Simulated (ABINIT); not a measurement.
## Quasiparticle gap of CsI (Pm-3m) in ABINIT

How does a plane-wave GW calculation on CsI (Pm-3m) run from the first input to the gap?

Program: ABINIT 10.8.3. Level of theory: PBE and many-body steps on it, plane waves. Results are calculated unless marked as measured.

Report form: the programs' logs are mostly left out.

## Step 1: Starting point

It takes space group Pm-3m (No. 221, cubic). The conventional cell has a = 4.567 Å, b = 4.567 Å, c = 4.567 Å, α = 90.00°, β = 90.00°, γ = 90.00°. Cs has 8 I at 3.95 Å nearest. I has 8 Cs at 3.95 Å nearest. Farther neighbours and most contacts between anions are not listed.

The cell and positions come from the Crystallography Open Database and are kept as given unless a step says otherwise. Spin-orbit coupling is left out unless a step names it.

## Step 2: Ground state

This step: ABINIT 10.8.3; DFT, PBE, plane waves, norm-conserving pseudopotentials.

The ground-state density comes first.

File run.abi:

```
acell 3*1.0 Angstrom
rprim 
  4.566700000000 0.000000000000 0.000000000000
  0.000000000000 4.566700000000 0.000000000000
  0.000000000000 0.000000000000 4.566700000000
ntypat 2
znucl 55 53
natom 2
typat 1 2
xred 
  0.000000000000 0.000000000000 0.000000000000
  0.500000000000 0.500000000000 0.500000000000
pp_dirpath "pseudos"
pseudos "Cs.upf, I.upf"
ecut 31
ngkpt 4 4 4
nshiftk 1
shiftk 0 0 0
kptopt 1
chksymbreak 0
nband 13
occopt 1
tolvrs 1e-10
nstep 60
prtwf 0
optforces 0
optstress 0
indata_prefix "in"
outdata_prefix "out"
tmpdata_prefix "tmp"
```

Started as:

```console
> OMP_NUM_THREADS=1 mpirun -n 4 abinit run.abi > log
```

Run time: 11 s. Hardware: 4 MPI ranks of Arm Neoverse V1, shared host; peak memory 0.32 GiB; 44 s of CPU time.

Numbers from this step:

```yaml
total_energy: -991.2162 eV
gap: 3.883 eV
k_of_the_valence_top: 0.5, 0.5, 0
k_of_the_conduction_bottom: 0, 0, 0
least_direct_gap: 3.969 eV
```

The gap is indirect, with the least direct gap 0.09 eV higher.

## Step 3: Empty states on the mesh, 4×4×4 mesh, 281 bands

The sums over transitions need many empty states on a uniform mesh; this step solves for them.

run.abi: that of step 2 with these lines changed.

```diff
@@ -20,9 +20,10 @@
 chksymbreak 0
-nband 13
-occopt 1
-tolvrs 1e-10
+iscf -2
+irdden 1
+istwfk *1
+nband 281
+nbdbuf 24
+tolwfr 1e-09
 nstep 60
-prtwf 0
-optforces 0
-optstress 0
+prtvol 0
 indata_prefix "in"
```

It took 4 min on 4 MPI ranks; peak memory 0.57 GiB.

Numbers from this step:

```yaml
gap: 3.883 eV
k_of_the_valence_top: 0.5, 0.5, 0
k_of_the_conduction_bottom: 0, 0, 0
least_direct_gap: 3.969 eV
k_points_computed: 10
lowest_point_of_the_top_converged_band_above_the_valence_top: 99.6895 eV
```

On this mesh the gap is 3.883 eV.

## Step 4: Screening, 4×4×4 mesh, 257 bands, screening to 163.3 eV

The RPA dielectric matrix is built and inverted for each q.

This step: RPA screening on PBE, plane waves, norm-conserving pseudopotentials.

run.abi: that of step 3 with these lines changed.

```diff
@@ -20,10 +20,11 @@
 chksymbreak 0
-iscf -2
-irdden 1
 istwfk *1
-nband 281
-nbdbuf 24
-tolwfr 1e-09
-nstep 60
-prtvol 0
+occopt 1
+irdwfk 1
+optdriver 3
+nband 257
+ecuteps 6
+inclvkb 2
+awtr 1
+symchi 1
 indata_prefix "in"
```

Elapsed: 2.2 min, on 4 MPI ranks; peak memory 2.1 GiB; 8.7 min of CPU time.

This step gave:

* ε∞ with local fields, on this mesh, along the program's q direction: 3.123
* the same without local fields: 3.803
* plasma frequency: 15.22 eV
* plane waves in the screening matrix: 461

Local fields lower ε∞ by 18 %.

## Step 5: Self-energy, 4×4×4 mesh, 257 bands, screening to 163.3 eV

The self-energy is evaluated for the states that the input lists, and the levels follow from it, in one-shot runs by the linearised quasiparticle equation.

This step: G0W0 on PBE, plane waves, norm-conserving pseudopotentials.

run.abi: that of step 4 with these lines changed.

```diff
@@ -23,8 +23,17 @@
 irdwfk 1
-optdriver 3
+optdriver 4
 nband 257
+gwcalctyp 0
+ecutsigx 31
+symsigma 1
+nkptgw 2
+kptgw 
+  0.5000000000 0.5000000000 0.0000000000
+  0.0000000000 0.0000000000 0.0000000000
+bdgw 
+  6 10
+  6 11
 ecuteps 6
-inclvkb 2
-awtr 1
-symchi 1
+irdscr 1
+ppmodel 1
 indata_prefix "in"
```

Elapsed: 99 s, on 4 MPI ranks; peak memory 2.4 GiB; 6.6 min of CPU time.

This step gave:

* G0W0 gap on the points computed: 5.684 eV
* starting gap on the mesh: 3.883 eV
* k of the valence top: 0.5, 0.5, 0
* k of the conduction bottom: 0, 0, 0
* Z at the valence top: 0.8
* Z at the conduction bottom: 0.844
* least direct G0W0 gap on the computed points: 5.781 eV

The gap on the mesh goes from 3.88 eV to 5.68 eV, a correction of +1.80 eV.

Limits: finite bands, cutoff and mesh; no spin-orbit coupling. v1 is the top filled band, c1 the lowest empty one. The levels before and after the correction (eV, zero at the valence-band top of each column):

```tsv
	conduction bottom	valence top
Kohn-Sham	3.88	0.00
G0W0	5.68	0.00
```

```tsv
	level	energy (eV)
Kohn-Sham	(0.5 0.5 0) v3-v2	-0.856
Kohn-Sham	(0.5 0.5 0) v1	0.000
Kohn-Sham	(0.5 0.5 0) c1	4.255
Kohn-Sham	(0.5 0.5 0) c2	4.933
Kohn-Sham	Γ v3-v1	-0.086
Kohn-Sham	Γ c1	3.883
Kohn-Sham	Γ c2-c3	4.194
G0W0	(0.5 0.5 0) v3-v2	-0.966
G0W0	(0.5 0.5 0) v1	0.000
G0W0	(0.5 0.5 0) c1	6.091
G0W0	(0.5 0.5 0) c2	6.888
G0W0	Γ v3-v1	-0.097
G0W0	Γ c1	5.684
G0W0	Γ c2-c3	6.054
```

## Step 6: Where the time went

Times are wall times on 4 MPI ranks of Arm Neoverse V1, shared host, good to a factor of about two.

```tsv
step	time	share	memory (GiB)
ground state	11 s	2 %	0.32
empty states on the mesh	4 min	50 %	0.57
screening	2.2 min	27 %	2.1
self-energy	99 s	21 %	2.4
```

## Step 7: Results

| Quantity | Value |
| --- | --- |
| PBE gap | 3.88 eV, indirect |
| G0W0 gap on the mesh | 5.68 eV |
| GW settings | 4×4×4 mesh, 257 bands, screening to 163.3 eV, Godby-Needs plasmon pole |
| known limits | not at the basis limit; no spin-orbit coupling |

G0W0 moves the gap on the mesh from 3.88 eV to 5.68 eV (+1.80 eV), with Z of 0.80 and 0.84 at the edges. Local fields lower the RPA ε∞ on this mesh from 3.80 to 3.12. Only 2 of the mesh's irreducible points were corrected, so a valley elsewhere could overtake. The dearest step here is «empty states on the mesh». Bands and cutoff are finite, so the gap is not at the basis limit. The miss can reach some tenths of an eV and take either sign; the mesh is an error of its own. In the G0W0 run levels were corrected at 2 k points alone, so a gap called «on the mesh» is the least over those, and an edge elsewhere would be missed. The many-body steps are scalar-relativistic: spin-orbit coupling is not in them.

[Paths, hosts, dates, memory and timing lines, banners, echoed tables and standing remarks are left out of the program output.]

[Logs are printed without paths, hosts, clocks, repeated set-up lines and the standing remarks that a program may print on its own settings, such as how far it seeks lower states.]

[Runs of the session that timed out or met a known fault of the program may be left out.]

[Hosts, paths, dates, database ids (printed as entryN), source tags and the programs' standing remarks are cut or masked in the printed files.]

[G0W0 gaps are taken among the corrected bands and points alone; a level outside them can change the order at an edge.]

[Where the unnamed code stands beside ABINIT at settings called matched, ABINIT's density can come from a denser mesh and the files from another edition; pairs whose starting gaps differed by over 0.03 eV were left out, so agreement reads better than it is.]
